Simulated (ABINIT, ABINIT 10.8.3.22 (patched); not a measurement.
## Completion of the band sum in GW: BeS (F-43m)

Aim: few bands, with and without a completion of the sum over empty states, for BeS (F-43m).

Main program and level: ABINIT 10.8.3.22 (patched build); PBE and many-body steps on it, plane waves.

The database entry behind the starting cell differs from later determinations by our own check (0.1 to 0.3 % short, probably kX units), so it need not match the best structure at ambient conditions.

### Step 1. Set-up

It takes space group F-43m (No. 216, cubic). The conventional cell has a = 4.850 Å, b = 4.850 Å, c = 4.850 Å, α = 90.00°, β = 90.00°, γ = 90.00°. Be has 4 S at 2.10 Å nearest. Nearest to S lie 4 Be at 2.10 Å. Farther neighbours and most contacts between anions are not listed.

Coordinates:

```cif
data_structure
_symmetry_space_group_name_H-M 'F-43m'
_symmetry_Int_Tables_number 216
_cell_length_a 4.8500
_cell_length_b 4.8500
_cell_length_c 4.8500
_cell_angle_alpha 90.000
_cell_angle_beta 90.000
_cell_angle_gamma 90.000
_cell_volume 114.08
loop_
_atom_site_label
_atom_site_type_symbol
_atom_site_symmetry_multiplicity
_atom_site_Wyckoff_symbol
_atom_site_fract_x
_atom_site_fract_y
_atom_site_fract_z
_atom_site_occupancy
Be1 Be 4 a 0.00000 0.00000 0.00000 1
S1 S 4 d 0.25000 0.25000 0.75000 1
```

The cell and positions come from the Crystallography Open Database and are kept as given unless a step says otherwise.

### Step 2. Empty states on the mesh, 4×4×4 mesh, 48 bands

This step: ABINIT 10.8.3.22 (patched build); DFT, PBE, plane waves, norm-conserving pseudopotentials.

The sums over transitions need many empty states on a uniform mesh; this step solves for them.

run.abi reads:

```
acell 3*1.0 Angstrom
rprim 
  0.000000000000 2.425000000000 2.425000000000
  2.425000000000 -0.000000000000 2.425000000000
  2.425000000000 2.425000000000 -0.000000000000
ntypat 2
znucl 4 16
natom 2
typat 1 2
xred 
  0.000000000000 0.000000000000 0.000000000000
  0.250000000000 0.250000000000 0.250000000000
pp_dirpath "pseudos"
pseudos "Be.upf, S.upf"
ecut 38
ngkpt 4 4 4
nshiftk 1
shiftk 0 0 0
kptopt 1
chksymbreak 0
iscf -2
irdden 1
istwfk *1
nband 48
nbdbuf 4
tolwfr 1e-09
nstep 60
prtvol 0
indata_prefix "in"
outdata_prefix "out"
tmpdata_prefix "tmp"
```

The run is started by

```sh
$ abinit run.abi > log
```

Numbers of over 12 decimals in the logs are rounded to 6 here.

Log:

```text
.Version 10.8.3.22 of ABINIT. v10.8.2 released Aug 2026.

 Symmetries : space group F-4 3 m (#216); Bravais cF (face-center cubic)
[... echo of the input left out ...]
== DATASET  1 ==================================================================
-   mpi_nproc: 1, omp_nthreads: -1 (-1 if OMP is not activated)

--- !DatasetInfo
iteration_state: {dtset: 1, }
dimensions: {natom: 2, nkpt: 8, mband: 48, nsppol: 1, nspinor: 1, nspden: 1, mpw: 2180, }
cutoff_energies: {ecut:  38.0, pawecutdg:  -1.0, }
[...]
1.97148    2.02882    2.02882    2.02882    2.22469    2.22469    2.22469    2.35002
   2.35002    2.35101    2.35494    2.35494    2.35494    2.35619    2.35619    2.35619
 prteigrs : prtvol=0 or 1, do not print more k-points.

== END DATASET(S) ==============================================================
================================================================================

 -outvars: echo values of variables after computation  --------
            nband          48
             nkpt           8
          spgroup         216
 [... the other variables as echoed above ...]

 Calculation completed.
```

Elapsed: 12 s, on 1 MPI rank of Arm Neoverse V2, shared host; peak memory 0.07 GiB.

This step gave:

| Quantity | Value |
| --- | --- |
| gap | 3.114 eV |
| k of the valence top | 0, 0, 0 |
| k of the conduction bottom | 0.5, 0.5, 0 |
| least direct gap | 5.664 eV |
| k points computed | 8 |
| lowest point of the top converged band, above the valence top | 60.1100 eV |

On this mesh the gap is 3.114 eV.

The density comes from a self-consistent run that is not shown.

### Step 3. Screening, 4×4×4 mesh, 44 bands, screening to 152.4 eV

The RPA dielectric matrix is built and inverted for each q.

This step: RPA screening on PBE, plane waves, norm-conserving pseudopotentials.

Edit run.abi of step 2 so:

```diff
@@ -20,10 +20,11 @@
 chksymbreak 0
-iscf -2
-irdden 1
 istwfk *1
-nband 48
-nbdbuf 4
-tolwfr 1e-09
-nstep 60
-prtvol 0
+occopt 1
+irdwfk 1
+optdriver 3
+nband 44
+ecuteps 5.6
+inclvkb 2
+awtr 1
+symchi 1
 indata_prefix "in"
```

The run is started by

```sh
$ abinit run.abi > log
```

Log:

```text
.Version 10.8.3.22 of ABINIT. v10.8.2 released Aug 2026.

 Symmetries : space group F-4 3 m (#216); Bravais cF (face-center cubic)
[... echo of the input left out ...]
== DATASET  1 ==================================================================
-   mpi_nproc: 1, omp_nthreads: -1 (-1 if OMP is not activated)

--- !DatasetInfo
iteration_state: {dtset: 1, }
dimensions: {natom: 2, nkpt: 8, mband: 44, nsppol: 1, nspinor: 1, nspden: 1, mpw: 2180, }
cutoff_energies: {ecut:  38.0, pawecutdg:  -1.0, }
electrons: {nelect:   1.00000000E+01, charge:   0.00000000E+00, occopt:   1.00000000E+00, tsmear:   1.00000000E-02, }

 SCREENING: Calculation of the susceptibility and dielectric matrices

 Based on a program developped by R.W. Godby, V. Olevano, G. Onida, and L. Reining.
 Incorporated in ABINIT by V. Olevano, G.-M. Rignanese, and M. Torrent.
.Using double precision arithmetic ; gwpc =  8

[... cell and pseudopotentials left out ...]
--------------------------------------------------------------------------------

 ==== K-mesh for the wavefunctions ====
 Number of points in the irreducible wedge :     8
[... list of points left out ...]
 Together with 24 symmetry operations and time-reversal symmetry
 yields    64 points in the full Brillouin Zone.

 ==== Q-mesh for the screening function ====
 Number of points in the irreducible wedge :     8
[... list of points left out ...]
 Together with 24 symmetry operations and time-reversal symmetry
 yields    64 points in the full Brillouin Zone.

 setmesh: FFT mesh size selected  =    25x   25x   25
          total number of points  =        15625

 vcoul_init : cutoff-mode = AUXILIARY_FUNCTION
 q-points for optical limit:   1
     1)      0.000010    0.000020    0.000030

- screening: taking advantage of time-reversal symmetry
- Maximum band index for partially occupied states nbvw = 5
- Remaining bands to be divided among processors   nbcw = 39
- Number of bands treated by each node ~39

 Number of electrons calculated from density =   10.0000; Expected =   10.0000
 average of density, n =  0.051956
 r_s =    1.6625
 omega_plasma =   21.9874 [eV]

 calculating chi0 at frequencies [eV] :
  1    0.000000E+00    0.000000E+00
  2    0.000000E+00    2.198744E+01

--------------------------------------------------------------------------------
  q-point number  1        q = ( 0.000000, 0.000000, 0.000000) [r.l.u.]
--------------------------------------------------------------------------------
[... chi0 elements left out ...]
 For q-point:  0.000010 0.000020 0.000030
  dielectric constant =   5.7326
  dielectric constant without local fields =   6.6347

  Average fulfillment of the sum rule on Im[epsilon] for q-point    1 :     66.37  [%]
[... wings left out ...]
  q-point number  2        q = ( 0.250000, 0.000000, 0.000000) [r.l.u.]
--------------------------------------------------------------------------------
[... chi0 elements left out ...]
  Average fulfillment of the sum rule on Im[epsilon] for q-point    2 :     77.81  [%]

 [... 6 further q-points ...]
```

It took 7.9 s on 1 MPI rank; peak memory 0.16 GiB.

Numbers from this step:

| Quantity | Value |
| --- | --- |
| ε∞ with local fields, on this mesh, along the program's q direction | 5.733 |
| the same without local fields | 6.635 |
| plasma frequency | 21.99 eV |
| plane waves in the screening matrix | 113 |

Local fields lower ε∞ by 14 %. On a Γ-centred mesh this coarse the value itself is usually too large, while a short band sum pulls it down.

### Step 4. 44 bands

The self-energy is evaluated for the states that the input lists, and the levels follow from it, in one-shot runs by the linearised quasiparticle equation.

This step: G0W0 on PBE, plane waves, norm-conserving pseudopotentials.

Edit run.abi of step 3 so:

```diff
@@ -23,8 +23,17 @@
 irdwfk 1
-optdriver 3
+optdriver 4
 nband 44
+gwcalctyp 0
+ecutsigx 38
+symsigma 1
+nkptgw 2
+kptgw 
+  0.0000000000 0.0000000000 0.0000000000
+  0.5000000000 0.5000000000 0.0000000000
+bdgw 
+  3 8
+  4 7
 ecuteps 5.6
-inclvkb 2
-awtr 1
-symchi 1
+irdscr 1
+ppmodel 1
 indata_prefix "in"
```

The run is started by

```sh
$ abinit run.abi > log
```

Log:

```text
.Version 10.8.3.22 of ABINIT. v10.8.2 released Aug 2026.

 Symmetries : space group F-4 3 m (#216); Bravais cF (face-center cubic)
[... echo of the input left out ...]
== DATASET  1 ==================================================================
-   mpi_nproc: 1, omp_nthreads: -1 (-1 if OMP is not activated)

--- !DatasetInfo
iteration_state: {dtset: 1, }
dimensions: {natom: 2, nkpt: 8, mband: 44, nsppol: 1, nspinor: 1, nspden: 1, mpw: 2180, }
cutoff_energies: {ecut:  38.0, pawecutdg:  -1.0, }
electrons: {nelect:   1.00000000E+01, charge:   0.00000000E+00, occopt:   1.00000000E+00, tsmear:   1.00000000E-02, }

 SIGMA: Calculation of the GW corrections

 Based on a program developped by R.W. Godby, V. Olevano, G. Onida, and L. Reining.
 Incorporated in ABINIT by V. Olevano, G.-M. Rignanese, and M. Torrent.
.Using double precision arithmetic ; gwpc =  8

[... cell and pseudopotentials left out ...]
--------------------------------------------------------------------------------

 ==== K-mesh for the wavefunctions ====
 Number of points in the irreducible wedge :     8
[... list of points left out ...]
 Together with 24 symmetry operations and time-reversal symmetry
 yields    64 points in the full Brillouin Zone.

 ==== Q-mesh for screening function ====
 Number of points in the irreducible wedge :     8
[... list of points left out ...]
 Together with 24 symmetry operations and time-reversal symmetry
 yields    64 points in the full Brillouin Zone.

 vcoul_init : cutoff-mode = AUXILIARY_FUNCTION
 q-points for optical limit:   1
     1)      0.000010    0.000020    0.000030
 setmesh: FFT mesh size selected  =    36x   36x   36
          total number of points  =        46656

 Number of electrons calculated from density =   10.0000; Expected =   10.0000
 average of density, n =  0.051956
 r_s =    1.6625
 omega_plasma =   21.9874 [eV]

 === KS Band Gaps ===
  >>>> For spin  1
   Minimum direct gap =   5.6639 [eV], located at k-point      :   0.0000  0.0000  0.0000
   Fundamental gap    =   3.1135 [eV], Top of valence bands at :   0.0000  0.0000  0.0000
                                       Bottom of conduction at :   0.5000  0.5000  0.0000
 SIGMA fundamental parameters:
 PLASMON POLE MODEL  1
 number of plane-waves for SigmaX                 2109
 number of plane-waves for SigmaC and W            113
 number of plane-waves for wavefunctions          2109
 number of bands                                    44
 number of independent spin polarizations            1
 number of spinorial components                      1
 number of k-points in IBZ                           8
 number of q-points in IBZ                           8
 number of symmetry operations                      24
 number of k-points in BZ                           64
 number of q-points in BZ                           64
 number of frequencies for dSigma/dE                 9
 frequency step for dSigma/dE [eV]                0.25
 number of omega for Sigma on real axis              0
 max omega for Sigma on real axis  [eV]           0.00
 zcut for avoiding poles [eV]                     0.10

 EPSILON^-1 parameters (SCR file):
 dimension of the eps^-1 matrix on file            113
 dimension of the eps^-1 matrix used               113
 number of plane-waves for wavefunctions          2109
 number of bands                                    44
 number of q-points in IBZ                           8
 number of frequencies                               2
 number of real frequencies                          1
 number of imag frequencies                          1

 matrix elements of self-energy operator (all in [eV])

 Perturbative Calculation

--- !SelfEnergy_ee
iteration_state: {dtset: 1, }
kpoint     : [   0.000,    0.000,    0.000, ]
spin       : 1
KS_gap     :    5.664
QP_gap     :    7.462
Delta_QP_KS:    1.798
data: !SigmaeeData |
     Band     E0 <VxcDFT>   SigX SigC(E0)      Z dSigC/dE  Sig(E)    E-E0       E
        3   3.822 -13.734 -16.694   1.961   0.795  -0.257 -14.528  -0.795   3.027
        4   3.822 -13.734 -16.694   1.961   0.795  -0.257 -14.528  -0.795   3.027
        5   3.822 -13.734 -16.694   1.961   0.795  -0.257 -14.528  -0.795   3.027
        6   9.486 -11.063  -5.752  -4.076   0.812  -0.231 -10.060   1.003  10.489
        7   9.486 -11.063  -5.752  -4.076   0.812  -0.231 -10.060   1.003  10.489
        8   9.486 -11.063  -5.752  -4.076   0.812  -0.231 -10.060   1.003  10.489

--- !SelfEnergy_ee
iteration_state: {dtset: 1, }
kpoint     : [   0.500,    0.500,    0.000, ]
spin       : 1
KS_gap     :    5.752
QP_gap     :    7.241
Delta_QP_KS:    1.489
data: !SigmaeeData |
     Band     E0 <VxcDFT>   SigX SigC(E0)      Z dSigC/dE  Sig(E)    E-E0       E
        4   1.183 -12.598 -16.427   2.594   0.786  -0.272 -13.569  -0.971   0.213
        5   1.183 -12.598 -16.427   2.594   0.786  -0.272 -13.569  -0.971   0.213
        6   6.935  -9.342  -5.026  -3.687   0.825  -0.211  -8.823   0.519   7.454
        7   8.740 -10.497  -5.690  -3.850   0.819  -0.221  -9.713   0.784   9.524

== END DATASET(S) ==============================================================
================================================================================

 -outvars: echo values of variables after computation  --------
           etotal      0.0000000000E+00
            nband          44
             nkpt           8
          spgroup         216
 [... the other variables as echoed above ...]

 Calculation completed.
```

Run time: 4.3 s. Hardware: 1 MPI rank; peak memory 0.16 GiB.

Numbers from this step:

- G0W0 gap on the points computed: 4.427 eV
- starting gap on the mesh: 3.114 eV
- k of the valence top: 0, 0, 0
- k of the conduction bottom: 0.5, 0.5, 0
- Z at the valence top: 0.795
- Z at the conduction bottom: 0.825
- least direct G0W0 gap on the computed points: 7.241 eV

The gap on the mesh goes from 3.11 eV to 4.43 eV, a correction of +1.31 eV.

### Step 5. Screening, 4×4×4 mesh, 13 bands, screening to 152.4 eV

This step: RPA screening on PBE, plane waves, norm-conserving pseudopotentials.

Edit run.abi of step 4 so:

```diff
@@ -23,17 +23,8 @@
 irdwfk 1
-optdriver 4
-nband 44
-gwcalctyp 0
-ecutsigx 38
-symsigma 1
-nkptgw 2
-kptgw 
-  0.0000000000 0.0000000000 0.0000000000
-  0.5000000000 0.5000000000 0.0000000000
-bdgw 
-  3 8
-  4 7
+optdriver 3
+nband 13
 ecuteps 5.6
-irdscr 1
-ppmodel 1
+inclvkb 2
+awtr 1
+symchi 1
 indata_prefix "in"
```

The run is started by

```sh
$ abinit run.abi > log
```

Log:

```text
.Version 10.8.3.22 of ABINIT. v10.8.2 released Aug 2026.

 Symmetries : space group F-4 3 m (#216); Bravais cF (face-center cubic)
[... echo of the input left out ...]
== DATASET  1 ==================================================================
-   mpi_nproc: 1, omp_nthreads: -1 (-1 if OMP is not activated)

--- !DatasetInfo
iteration_state: {dtset: 1, }
dimensions: {natom: 2, nkpt: 8, mband: 13, nsppol: 1, nspinor: 1, nspden: 1, mpw: 2180, }
cutoff_energies: {ecut:  38.0, pawecutdg:  -1.0, }
electrons: {nelect:   1.00000000E+01, charge:   0.00000000E+00, occopt:   1.00000000E+00, tsmear:   1.00000000E-02, }

 SCREENING: Calculation of the susceptibility and dielectric matrices

 Based on a program developped by R.W. Godby, V. Olevano, G. Onida, and L. Reining.
 Incorporated in ABINIT by V. Olevano, G.-M. Rignanese, and M. Torrent.
.Using double precision arithmetic ; gwpc =  8

[... cell and pseudopotentials left out ...]
--------------------------------------------------------------------------------

 ==== K-mesh for the wavefunctions ====
 Number of points in the irreducible wedge :     8
[... list of points left out ...]
 Together with 24 symmetry operations and time-reversal symmetry
 yields    64 points in the full Brillouin Zone.

 ==== Q-mesh for the screening function ====
 Number of points in the irreducible wedge :     8
[... list of points left out ...]
 Together with 24 symmetry operations and time-reversal symmetry
 yields    64 points in the full Brillouin Zone.

 setmesh: FFT mesh size selected  =    25x   25x   25
          total number of points  =        15625

 vcoul_init : cutoff-mode = AUXILIARY_FUNCTION
 q-points for optical limit:   1
     1)      0.000010    0.000020    0.000030

- screening: taking advantage of time-reversal symmetry
- Maximum band index for partially occupied states nbvw = 5
- Remaining bands to be divided among processors   nbcw = 8
- Number of bands treated by each node ~8

 Number of electrons calculated from density =   10.0000; Expected =   10.0000
 average of density, n =  0.051956
 r_s =    1.6625
 omega_plasma =   21.9874 [eV]

 calculating chi0 at frequencies [eV] :
  1    0.000000E+00    0.000000E+00
  2    0.000000E+00    2.198744E+01

--------------------------------------------------------------------------------
  q-point number  1        q = ( 0.000000, 0.000000, 0.000000) [r.l.u.]
--------------------------------------------------------------------------------
[... chi0 elements left out ...]
 For q-point:  0.000010 0.000020 0.000030
  dielectric constant =   5.6678
  dielectric constant without local fields =   6.6131

  Average fulfillment of the sum rule on Im[epsilon] for q-point    1 :     20.08  [%]
[... wings left out ...]
  q-point number  2        q = ( 0.250000, 0.000000, 0.000000) [r.l.u.]
--------------------------------------------------------------------------------
[... chi0 elements left out ...]
  Average fulfillment of the sum rule on Im[epsilon] for q-point    2 :     56.98  [%]

 [... 6 further q-points ...]
```

Elapsed: 2.7 s, on 1 MPI rank; peak memory 0.09 GiB.

This step gave:

```
ε∞ with local fields, on this mesh, along the program's q direction : 5.668
the same without local fields                                       : 6.613
plasma frequency                                                    : 21.99 eV
plane waves in the screening matrix                                 : 113
```

(Continued in part 2 of 2.)

[Paths, hosts, dates, memory and timing lines, banners, echoed tables and standing remarks are left out of the program output.]

[Logs are printed without paths, hosts, clocks, repeated set-up lines and the standing remarks that a program may print on its own settings, such as how far it seeks lower states.]

[Runs of the session that timed out or met a known fault of the program may be left out.]

[Hosts, paths, dates, database ids (printed as entryN), source tags and the programs' standing remarks are cut or masked in the printed files.]

[G0W0 gaps are taken among the corrected bands and points alone; a level outside them can change the order at an edge.]

[Where the unnamed code stands beside ABINIT at settings called matched, ABINIT's density can come from a denser mesh and the files from another edition; pairs whose starting gaps differed by over 0.03 eV were left out, so agreement reads better than it is.]
